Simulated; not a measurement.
## YbI2 (P-3m1): phonon inputs changed

Aim: a phonon run on YbI2 (P-3m1) at the usual settings, then tests of other inputs against it.

Method: DFT PBEsol+U, scalar-relativistic, plane waves, PAW.

## 1. The structure

Symmetry: P-3m1, No. 164, trigonal system. The conventional cell has a = 4.417 Å, b = 4.417 Å, c = 7.105 Å, α = 90.00°, β = 90.00°, γ = 120.00°. Nearest to Yb lie 6 I at 3.11 Å. Nearest to I lie 3 Yb at 3.11 Å. Farther neighbours and most contacts between anions are not listed.

## 2. Linear response at the zone centre

The cell comes from relaxations at this level that are not shown. The zone centre comes first: it holds the modes that light can see, as far as symmetry allows. The response to a homogeneous field gives the Born charges and the dielectric tensor.

The input, input.yaml:

```yaml
crystal:
  lattice:
    - [4.4168717702, 0.0, 0.0]
    - [-2.2084358851, 3.8251231582, 0.0]
    - [0.0, 0.0, 7.1047133531]
  atoms:
    - { symbol: Yb, position: [0.0, 0.0, 0.0] }
    - { symbol: I, position: [0.3333333333, 0.6666666667, 0.7503025151] }
    - { symbol: I, position: [0.6666666667, 0.3333333333, 0.2496974849] }
kpoints:
  mp_grid: { grid: [6, 6, 4] }
hamiltonian:
  xc: pbesol
  hubbard: { sites: [{ species: Yb, l: f, u_eff: 6.0 }] }
scf:
  occupations: { method: fixed }
  convergence: { dr2_threshold: 1.0e-10 }
output:
  eigenvalues: true
phonons:
  method: dfpt
  dielectric: true
  rigid_motions: translations
```

Command:

```bash
> dft run input.yaml --threads 4 --pin off --max-ram 14336MiB --backend cpu --events-out ev --progress --plain --runs-dir out
```

Numbers of over 12 decimals in the logs are rounded to 6 here.

What it wrote:

```text
Yb: projections on atomic orbitals take those of the free atom [Kr 4d10] 4f14 5s2 5p6 5d0 6s2, of charge +0.00 (hamiltonian.pseudopotentials.projection_atoms); the dataset's partial waves leave at most 1.5e-4 of an orbital's norm unspanned inside its sphere
I: projections on atomic orbitals take those of the free atom [Kr] 4d10 5s2 5p5, of charge +0.00 (hamiltonian.pseudopotentials.projection_atoms); the dataset's partial waves leave at most 9.4e-6 of an orbital's norm unspanned inside its sphere
Engine: dft, aarch64-unknown-linux-gnu
Pseudopotentials: kind: paw
Pseudopotential: Yb, paw, valence charge 24, recommended cutoff 420 eV (normal), Yb.paw
Pseudopotential: I, paw, valence charge 17, recommended cutoff 420 eV (normal), I.paw
Functional definition: PBEsol
  exchange = pbesol_x
  correlation = pbesol_c
Crystal: 3 atoms, lattice volume = 120.035 Å³
Basis set: ecut = 420 eV, 2333 PW (Γ), exchange–correlation on 60×60×96 points (8 copies of the dense FFT grid, shifted against one another)
Bands: 35, of which v1, the nominal top of the filled ones, is band 29 counted from 1 (28 counted from 0)
Symmetry: 12 space group operations
k-points: 47 of 144 (irreducible under 2 space group operations, time reversal used)
Non-local potential: Yb, projectors of the file, l = 0: 3, l = 1: 2, l = 2: 2, l = 3: 3
Non-local potential: I, projectors of the file, l = 0: 2, l = 1: 2, l = 2: 2, l = 3: 2
PAW form: soft (Blöchl's): semilocal exchange-correlation on the pseudo side does not see the compensation charge
PAW frozen core: Yb, regenerated for the run's functional, and the local potential with it (the file was generated under x = pbe(κ = 0.804, μ = 0.219515), c = pbe(β = 0.066725))
PAW frozen core: I, regenerated for the run's functional, and the local potential with it (the file was generated under x = pbe(κ = 0.804, μ = 0.219515), c = pbe(β = 0.066725))
PAW one-centre angular grid: Yb, 590 points (default); XC on 64 Gauss nodes
PAW one-centre angular grid: I, 590 points (default); XC on 64 Gauss nodes
Initial density: superposition of atomic densities (chi_scale 0.1, normalization cell)
Initial wavefunctions: pseudopotential atomic-orbital guess
Functional: x = pbesol(κ = 0.804, μ = 0.123457), c = pbesol(β = 0.046)
iter 1 solved again at ethr=2.39e-3 eV; its pass at ethr=3.10e-3 eV (dr2=1.39e0 eV) is discarded
SCF iter   1: F=—  HF=-28545.805652 eV  |F-HF|=—  |Δ(HF+E_count)|=         —  Δρ=3.25e-2  dr2=1.40e0  ethr=2.39e-3  ⟨swp⟩=1.0  Hψ=7370  notcnv=0  defer=98
preconditioner: auto → Resta (q_TF=auto, 2.417 Å⁻¹)  ε∞=5.8  [insulator: Δε(μ)=3.261 eV  Ē_g=8.442 eV  n_scr=34 (ndim 8)  ℏωp=18.6 eV  f_vac=0.138  ε∞_Penn≈5.8]
SCF iter   2: F=—  HF=-28545.702685 eV  |F-HF|=—  |Δ(HF+E_count)|=   1.03e-1  Δρ=1.19e-2  dr2=1.71e-1  ethr=2.39e-3  ⟨swp⟩=3.4  Hψ=3627  notcnv=0  defer=161
SCF iter   3: F=—  HF=-28545.521836 eV  |F-HF|=—  |Δ(HF+E_count)|=   1.81e-1  Δρ=1.21e-2  dr2=2.29e-1  ethr=2.94e-4  ⟨swp⟩=3.1  Hψ=3992  notcnv=0  defer=176
SCF iter   4: F=—  HF=-28545.478174 eV  |F-HF|=—  |Δ(HF+E_count)|=   4.37e-2  Δρ=3.14e-3  dr2=2.21e-2  ethr=2.94e-4  ⟨swp⟩=2.8  Hψ=3477  notcnv=0  defer=182
SCF iter   5: F=—  HF=-28545.478039 eV  |F-HF|=—  |Δ(HF+E_count)|=   1.35e-4  Δρ=1.29e-3  dr2=3.16e-3  ethr=3.81e-5  ⟨swp⟩=2.5  Hψ=3063  notcnv=0  defer=183
SCF iter   6: F=—  HF=-28545.478207 eV  |F-HF|=—  |Δ(HF+E_count)|=   1.68e-4  Δρ=4.79e-4  dr2=2.92e-4  ethr=5.45e-6  ⟨swp⟩=2.5  Hψ=2420  notcnv=0  defer=183
SCF iter   7: F=—  HF=-28545.478376 eV  |F-HF|=—  |Δ(HF+E_count)|=   1.69e-4  Δρ=9.83e-5  dr2=1.86e-5  ethr=5.04e-7  ⟨swp⟩=2.0  Hψ=2905  notcnv=0  defer=183
SCF iter   8: F=—  HF=-28545.478423 eV  |F-HF|=—  |Δ(HF+E_count)|=   4.76e-5  Δρ=2.93e-5  dr2=1.63e-6  ethr=3.20e-8  ⟨swp⟩=2.3  Hψ=2790  notcnv=0  defer=174
SCF iter   9: F=—  HF=-28545.478428 eV  |F-HF|=—  |Δ(HF+E_count)|=   5.30e-6  Δρ=8.09e-6  dr2=1.76e-7  ethr=2.80e-9  ⟨swp⟩=2.0  Hψ=2341  notcnv=0  defer=123
[...]
SCF iter  11: F=—  HF=-28545.478429 eV  |F-HF|=—  |Δ(HF+E_count)|=   3.53e-8  Δρ=8.50e-7  dr2=1.29e-9  ethr=2.95e-11  ⟨swp⟩=2.4  Hψ=2799  notcnv=0  defer=127
SCF iter  12: F=—  HF=-28545.478429 eV  |F-HF|=—  |Δ(HF+E_count)|=  7.68e-10  Δρ=2.87e-7  dr2=1.52e-10  ethr=2.22e-12  ⟨swp⟩=2.1  Hψ=2897  notcnv=0  defer=128
SCF iter  13: F=-28545.478429 eV  HF=-28545.478429 eV  |F-HF|=7.28e-12  |Δ(HF+E_count)|=  1.89e-10  Δρ=6.44e-8  dr2=7.11e-12  ethr=1.00e-12  ⟨swp⟩=16.5  Hψ=12539  notcnv=0
SCF 1 converged in 13 iterations: F = -28545.478429 eV  dr2 = 7.11e-12
  greatest PAW one-centre occupation: 0.999 electrons in one spin orbital (limit 2), on the I atom at site 2 (counted from 0), in its partial waves of l = 2
NSCF: frozen V_eff on 24 k-points
NSCF: frozen V_eff on 24 k-points
DFPT response loops at q = (0, 0, 0) (fractional): preconditioner auto → none (the input reference at scf.mixing.eps_inf says where Resta's filter doesn't serve); β = 0.50; Anderson in place of MSR1
DFPT response loops at Γ: preconditioner auto → none (the input reference at scf.mixing.eps_inf says where Resta's filter doesn't serve); β = 0.50; Broyden in place of MSR1
── the response to a field inside a basis, on 6×6×4 k-points: an SCF that follows is theirs, and a resumed run solves both again ──
Bands: 30, of which v1, the nominal top of the filled ones, is band 29 counted from 1 (28 counted from 0)
k-points: 42 of 144 (irreducible under 4 space group operations)
Initial density: handed on by an earlier stage of this run
Initial wavefunctions: pseudopotential atomic-orbital guess (no wavefunctions were taken with the density)
Eigensolver: Dense (42 Hₖ)
SCF iter   1: F=—  HF=-28545.466712 eV  |F-HF|=—  |Δ(HF+E_count)|=         —  Δρ=1.23e-4  dr2=3.54e-6  ethr=1.00e-1
preconditioner: auto → Resta (q_TF=auto, 2.417 Å⁻¹)  ε∞=5.7  [insulator: Δε(μ)=3.050 eV  Ē_g=9.424 eV  n_scr=34 (ndim 8)  ℏωp=20.3 eV  f_vac=0.170  ε∞_Penn≈5.7]
SCF iter   2: F=—  HF=-28545.466714 eV  |F-HF|=—  |Δ(HF+E_count)|=   2.46e-6  Δρ=6.41e-5  dr2=1.05e-6  ethr=6.10e-9
SCF iter   3: F=—  HF=-28545.466716 eV  |F-HF|=—  |Δ(HF+E_count)|=   1.24e-6  Δρ=1.11e-5  dr2=1.25e-7  ethr=1.81e-9
SCF iter   4: F=—  HF=-28545.466716 eV  |F-HF|=—  |Δ(HF+E_count)|=   1.37e-8  Δρ=5.39e-6  dr2=3.34e-8  ethr=2.16e-10
SCF iter   5: F=—  HF=-28545.466716 eV  |F-HF|=—  |Δ(HF+E_count)|=   1.71e-8  Δρ=1.53e-6  dr2=3.93e-9  ethr=5.76e-11
SCF iter   6: F=—  HF=-28545.466716 eV  |F-HF|=—  |Δ(HF+E_count)|=   3.25e-9  Δρ=7.20e-7  dr2=9.72e-10  ethr=6.78e-12
SCF iter   7: F=-28545.466716 eV  HF=-28545.466716 eV  |F-HF|=7.28e-11  |Δ(HF+E_count)|=   1.61e-9  Δρ=1.58e-7  dr2=5.65e-11  ethr=1.68e-12
SCF 1 converged in 7 iterations: F = -28545.466716 eV  dr2 = 5.65e-11
  greatest PAW one-centre occupation: 0.999 electrons in one spin orbital (limit 2), on the I atom at site 1 (counted from 0), in its partial waves of l = 2
DFPT response loops at Γ: mixed as the last ones told, above
SCF converged after 13 iterations
Free energy (F): -28545.478429 eV
Harris-Foulkes:  -28545.478429 eV  (|F-HF|=7.28e-12)
Internal energy: -28545.478429 eV  (E = F + TS)
E sigma→0 (E₀):  -28545.478429 eV
Fermi energy:    6.016981 eV
--- Per-component energies (eV) ---
  E_band       = -837.725626
  E_kinetic    = 730.510238
  E_local      = -11887.063738  (includes V_loc(G=0)·N_el)
  E_nonlocal   = 393.946723
  E_hartree    = 5580.257278
  E_xc         = -414.587497
  E_vxc        = -457.295970  (∫ρ·V_xc dr)
  E_hubbard    = 0.060043  (on-site DFT+U / exact-exchange correction)
  E_vhub       = -41.819764  (the Hubbard potential's part of the band-sum identity)
  E_paw        = -16720.432827  (= ΣΔE_a)
  E_vpaw       = -736.517765  (= ΣTr[D̂ρ^β])
  E_aug_tail   = 0.000016  (compensation charges beyond the density's cutoff)
  E_ewald      = -6230.122145
  E_core_change = 1.953478  (= ΣΔE_core)
  E_smearing   = -0.000000  (= −TS)
  E_closure    = -0.000000  (closes the sum)
  Σ components = -28545.478429   (vs F -28545.478429, Δ=0.00e0)
--- Band table (eV; the first three rows and the last of 47) ---
  k-point 0: bands = [... 25 lower, 5.5669, 5.9819, 5.9819, 6.0170, 9.3639, 10.3656, 10.3656, 10.3898, ... 2 higher]
  k-point 1: bands = [... 25 lower, 5.5669, 5.8235, 5.9561, 5.9561, 9.7089, 10.3279, 10.3279, 10.5463, ... 2 higher]
  k-point 2: bands = [... 25 lower, 5.5669, 5.7235, 5.9309, 5.9309, 9.8178, 10.2916, 10.2916, 10.9208, ... 2 higher]
  k-point 46: bands = [... 25 lower, 5.5531, 5.5640, 5.6210, 5.6477, 9.6914, 10.6435, 11.4181, 11.7523, ... 2 higher]
Occupation matrices written to <dir>
--- Phonons (Γ-DFPT): 4 representative perturbations + reference (Σ response iterations 39) ---
  k mesh reduced under 2 symmetry operations, with k and −k counted as one. Each operation leaves every solved perturbation unchanged. A smaller set is not considered because the run has a Hubbard term
  ASR residual: 3.293e-5 → 0.000e0 eV/Å²; symmetrization residual: 1.527e-7 eV/Å²
  ASR residual per site (eV/Å²): 2.19e-5 3.29e-5 3.29e-5
  Γ frequencies (cm⁻¹): 0.00 0.00 0.00 73.18 73.18 92.78 93.61 93.61 122.94
  ε∞ (high-frequency dielectric tensor):
        4.312843     0.000000     0.000000
        0.000000     4.312843    -0.000000
        0.000000    -0.000000     3.674372
  ε⁰ (static dielectric tensor: ions relaxed, cell fixed):
        7.143637     0.000000     0.000000
        0.000000     7.143637     0.000000
        0.000000     0.000000     4.206821
  ε⁰ − ε∞ (ionic part):
        2.830794     0.000000     0.000000
        0.000000     2.830794     0.000000
        0.000000     0.000000     0.532450
  softest optical mode at Γ: 73.18 cm⁻¹; the repairs (sum rule, projections) moved no ω² at Γ by more than (0.27 cm⁻¹)²
  Born effective charges Z* (e; rows j = field, columns β = displacement):
    site 0:
         2.49528    0.00000    0.00000
         0.00000    2.49528   -0.00000
         0.00000   -0.00000    1.42126
    site 1:
        -1.24764   -0.00000   -0.00000
        -0.00000   -1.24764    0.00000
        -0.00000    0.00000   -0.71063
    site 2:
        -1.24764   -0.00000   -0.00000
        -0.00000   -1.24764    0.00000
        -0.00000    0.00000   -0.71063
  Z* charge neutrality: 7.994e-3 e pre-enforcement
  solved inside a basis spanned on kpoints, on 6×6×4 k-points, its susceptibility summed on 10×10×6: ε∞ is read to err by 1.2e-2, Z* by 2.9e-2 e (field_mesh: kpoints solves on kpoints); Z* is corrected for what the basis lacks
  optical modes at Γ without the LO–TO term, one row a degenerate level:
      ω (cm⁻¹)  modes    IR ((D/Å)²/amu)
         73.18      2             0.0000
         92.78      1             0.0000
         93.61      2             2.7922
        122.94      1             0.4529
  optical modes at Γ + LO–TO along q̂ = [1.0000, 0.0000, 0.0000]:
      ω (cm⁻¹)  modes    IR ((D/Å)²/amu)
         73.18      2             0.0000
         92.78      1             0.0000
         93.61      1             1.3961
        120.48      1             1.3961
        122.94      1             0.4529
  optical modes at Γ + LO–TO along q̂ = [0.0000, 1.0000, 0.0000]:
      ω (cm⁻¹)  modes    IR ((D/Å)²/amu)
         73.18      2             0.0000
         92.78      1             0.0000
         93.61      1             1.3961
        120.48      1             1.3961
        122.94      1             0.4529
  optical modes at Γ + LO–TO along q̂ = [0.0000, 0.0000, 1.0000]:
      ω (cm⁻¹)  modes    IR ((D/Å)²/amu)
         73.18      2             0.0000
         92.78      1             0.0000
         93.61      2             2.7922
        131.55      1             0.4529
```

It took 1.7 min on 4 threads of Arm Neoverse V1, shared host; peak memory 1.8 GiB; 6.4 min of CPU time.

This step gave:

| Item | Value |
| --- | --- |
| gap on the k-mesh | 2.920 eV |
| volume per atom | 40.01 Å³ |
| sum-rule residual before enforcement | 3.29e-5 eV/Å² |
| miss of the charge sum rule | 0.007994 e |
| estimated error of the dielectric tensor | 0.01202 |
| estimated error of the Born charges | 0.02875 e |
| point group | -3m |
| highest optical mode at the zone centre (no LO-TO term) | 122.9 cm⁻¹ |
| lowest optical zone-centre mode | 73.18 cm⁻¹ |
| mean high-frequency dielectric constant | 4.100 |
| largest Born charge (third of the trace) | 2.137 e |
| mean static dielectric constant | 6.165 |
| top of the zone-centre spectrum with the field | 131.6 cm⁻¹ |

Without the LO-TO term. Patterns of degenerate modes are one choice out of their space. Modes at Γ, with each element's share of the kinetic energy:

| mode | frequency (cm⁻¹) | symmetry | Yb % | I % |
| --- | --- | --- | --- | --- |
| 1 | 0.0 | acoustic | 41 | 59 |
| 2 | 0.0 | acoustic | 41 | 59 |
| 3 | 0.0 | acoustic | 41 | 59 |
| 4 | 73.2 | Eg | 0 | 100 |
| 5 | 73.2 | Eg | 0 | 100 |
| 6 | 92.8 | A1g | 0 | 100 |
| 7 | 93.6 | Eu | 59 | 41 |
| 8 | 93.6 | Eu | 59 | 41 |
| 9 | 122.9 | A2u | 59 | 41 |

Displacements in mode 5 (73.2 cm⁻¹), the largest set to 1:
```
Yb1  0.00  0.00  0.00
I2   0.23  1.00  0.00
I3  -0.23 -1.00  0.00
```

Displacements in mode 9 (122.9 cm⁻¹), the largest set to 1:
```
Yb1  0.00  0.00  1.00
I2   0.00  0.00 -0.68
I3   0.00  0.00 -0.68
```

Before it was imposed, the acoustic sum rule was missed by 3.3e-5 eV/Å² and the charge sum rule by 0.0080 e. Small misses are needed for a sound result but don't prove that mesh and cutoff are converged. The lowest optical mode is real, 73.2 cm⁻¹.

## 3. Phonons on a q mesh

Stability and thermal properties need the whole zone. Linear response on a 3×3×2 q mesh gives force constants as far as a supercell of that size would, and the tensors from the zone-centre run are typed in so that the long-range dipole term is interpolated apart.

input.yaml, the sections that differ from step 2:

```yaml
phonons:
  method: dfpt
  qmesh: [3, 3, 2]
  temperatures: { t_max: 1000, t_step: 50 }
  qpath:
    path:
      - [[0.0, 0.0, 0.0], [0.5, 0.0, 0.0], [0.33333333, 0.33333333, 0.0], [0.0, 0.0, 0.0], [0.0, 0.0, 0.5], [0.5, 0.0, 0.5], [0.33333333, 0.33333333, 0.5], [0.0, 0.0, 0.5]]
      - [[0.5, 0.0, 0.5], [0.5, 0.0, 0.0]]
      - [[0.33333333, 0.33333333, 0.5], [0.33333333, 0.33333333, 0.0]]
    npoints: 10
  non_analytic_term:
    high_frequency_dielectric_tensor: [[4.3128, 0.0, 0.0], [0.0, 4.3128, 0.0], [0.0, 0.0, 3.6744]]
    born_effective_charges:
      - { species: Yb, tensor: [[2.4953, 0.0, 0.0], [0.0, 2.4953, 0.0], [0.0, 0.0, 1.4213]] }
      - { species: I, tensor: [[-1.2476, 0.0, 0.0], [0.0, -1.2476, 0.0], [0.0, 0.0, -0.7106]] }
      - { species: I, tensor: [[-1.2476, 0.0, 0.0], [0.0, -1.2476, 0.0], [0.0, 0.0, -0.7106]] }
    source: "zone-centre run at this cell"
# crystal, kpoints, hamiltonian, scf, output: as in step 2
```

What it wrote:

```text
Warning: phonons: the dynamical matrix that this run interpolates holds no multipole term above the dipole-dipole one, and a site of this crystal is no centre of inversion, so its interpolated transverse optical and acoustic branches and sound speeds can stay off near Gamma, and the density of states and the thermodynamics with them. What a run solves at a wave vector of phonons.qpoints, Gamma apart, where the deck admits one, is free of this, and under fd what a larger phonons.supercell samples
[...]
Crystal: 3 atoms, lattice volume = 120.035 Å³
Basis set: ecut = 420 eV, 2333 PW (Γ), exchange–correlation on 60×60×96 points (8 copies of the dense FFT grid, shifted against one another)
Bands: 35, of which v1, the nominal top of the filled ones, is band 29 counted from 1 (28 counted from 0)
Symmetry: 12 space group operations
k-points: 24 of 144
[...]
SCF iter  13: F=-28545.478429 eV  HF=-28545.478429 eV  |F-HF|=7.28e-12  |Δ(HF+E_count)|=  2.47e-10  Δρ=1.27e-7  dr2=1.77e-11  ethr=1.00e-12  ⟨swp⟩=16.1  Hψ=6390  notcnv=0
SCF 1 converged in 13 iterations: F = -28545.478429 eV  dr2 = 1.77e-11
[...]
NSCF: frozen V_eff on 24 k-points
[...]
SCF converged after 13 iterations
Free energy (F): -28545.478429 eV
[...]
Internal energy: -28545.478429 eV  (E = F + TS)
E sigma→0 (E₀):  -28545.478429 eV
Fermi energy:    6.016978 eV
[...]
--- Band table (eV; the first three rows and the last of 24) ---
  k-point 0: bands = [... 25 lower, 5.5669, 5.9819, 5.9819, 6.0170, 9.3639, 10.3656, 10.3656, 10.3898, ... 2 higher]
  k-point 1: bands = [... 25 lower, 5.5669, 5.8235, 5.9561, 5.9561, 9.7089, 10.3279, 10.3279, 10.5463, ... 2 higher]
  k-point 2: bands = [... 25 lower, 5.5669, 5.7235, 5.9309, 5.9309, 9.8178, 10.2916, 10.2916, 10.9208, ... 2 higher]
  k-point 23: bands = [... 25 lower, 5.5397, 5.5596, 5.5859, 5.5859, 10.6418, 10.6418, 10.8556, 12.2827, ... 2 higher]
Occupation matrices written to <dir>
[...]
ASR residual: 1.212e-4 → 0.000e0 eV/Å²; symmetrization residual: 1.526e-7 eV/Å²
  ASR residual per site (eV/Å²): 1.21e-4 3.71e-5 3.71e-5
  Γ frequencies (cm⁻¹): 0.00 0.00 0.00 73.18 73.18 92.78 93.61 93.61 122.94
--- Phonons (arbitrary-q DFPT): 6 irreducible q on the 3×3×2 mesh ---
  q = [0.0000, 0.0000, 0.0000] (star 1, of the zone-centre solve; hermiticity 5.34e-8, symmetrization 5.45e-12): -0.00 0.00 0.00 73.18 73.18 92.78 93.61 93.61 122.94
  q = [0.0000, 0.0000, -0.5000] (star 1, 4 solved perturbations in 114 linear systems a pass and spin channel, the states on 24 of 144 k-point pairs; hermiticity 4.39e-8, symmetrization 8.32e-12): 10.05 10.05 18.28 72.18 72.18 90.42 94.00 94.00 131.92
[...]
sum rule: each row above includes the acoustic sum rule's correction from the zone centre's row sums; it moved no ω² by more than (0.44 cm⁻¹)²
  mesh force constants: q→R imaginary residual 0.00e0; ASR residual 1.212e-4 → 0.000e0 eV/Å²; symmetrization residual 3.553e-15 eV/Å²
  interpolated dispersion: 94 rows × 9 modes
  density of states and harmonic sums: on the 18×18×10 q-mesh, interpolated from the force constants of a 3×3×2 supercell (with the dipole–dipole term of supplied tensors)
  largest difference from the sums on the solved wave vectors: F 5.49e-2 eV, S 6.92e-5 and C_V 1.43e-5 eV/K
  zero-point energy: 0.041357 eV/cell   skipped modes (ω ≤ 0): 3   left out of the sums: 1.03e-4 of the cell's modes: C_V's classical limit lies that fraction below 3 k_B per atom; for a crystal, a wire or a layer, F and S can be off by more, and a phonons.interpolated_qmesh denser along its periods is the remedy for the sampling
```

It took 6.5 min on 4 threads; peak memory 3.1 GiB.

Numbers from this step:

* sum-rule residual before enforcement: 1.21e-4 eV/Å²
* lowest frequency on the path: 0 cm⁻¹
* highest frequency on the path or at a solved wavevector: 131.9 cm⁻¹
* mean frequency: 74.1 cm⁻¹
* Debye temperature (second moment): 149 K
* logarithmic mean frequency: 65.2 cm⁻¹
* lowest mode on the q mesh (acoustic modes at Γ apart): 10.05 cm⁻¹
* zero-point energy per atom: 13.79 meV
* heat capacity at 300 K: 24.64 J/(mol atoms K)
* vibrational entropy at 300 K: 54.10 J/(mol atoms K)
* edges of the widest gap between branches, on path and mesh: 56.9, 71.7 cm⁻¹

Frequencies (cm⁻¹) solved at each irreducible wavevector; negative means imaginary. Frequencies by wavevector, by row:

| q in reciprocal lattice units | star | mode 1 | mode 2 | mode 3 | mode 4 | mode 5 | mode 6 | mode 7 | mode 8 | mode 9 |
| --- | --- | --- | --- | --- | --- | --- | --- | --- | --- | --- |
| 0 0 0 | 1 | 0 | 0 | 0 | 73.2 | 73.2 | 92.8 | 93.6 | 93.6 | 122.9 |
| 0 0 -0.5 | 1 | 10.1 | 10.1 | 18.3 | 72.2 | 72.2 | 90.4 | 94 | 94 | 131.9 |
| 0 0.3333 0 | 6 | 24.9 | 32.1 | 51.6 | 71.7 | 82.4 | 88.7 | 95.9 | 102.7 | 120.5 |
| 0 0.3333 -0.5 | 6 | 24.3 | 31.8 | 50 | 72.2 | 83.7 | 88.8 | 95.8 | 103.2 | 117.7 |
| 0.3333 0.3333 0 | 2 | 29.5 | 53.2 | 53.2 | 77.9 | 77.9 | 86.1 | 97.3 | 109.1 | 109.1 |
| 0.3333 0.3333 -0.5 | 2 | 31.1 | 54.3 | 54.3 | 76.2 | 76.2 | 85.5 | 97.8 | 109.7 | 109.7 |

Symmetry leaves 6 wavevectors to solve. The lowest mode among them, the acoustic zeros apart, lies at q = (0, 0, -0.5) and is real, 10.1 cm⁻¹.

(Part 1 of 2 ends here.)

[Logs are printed without paths, hosts, clocks, repeated set-up lines and the standing remarks that a program may print on its own settings, such as how far it seeks lower states.]

[Hosts, paths, dates, database ids (printed as entryN), source tags and the programs' standing remarks are cut or masked in the printed files.]
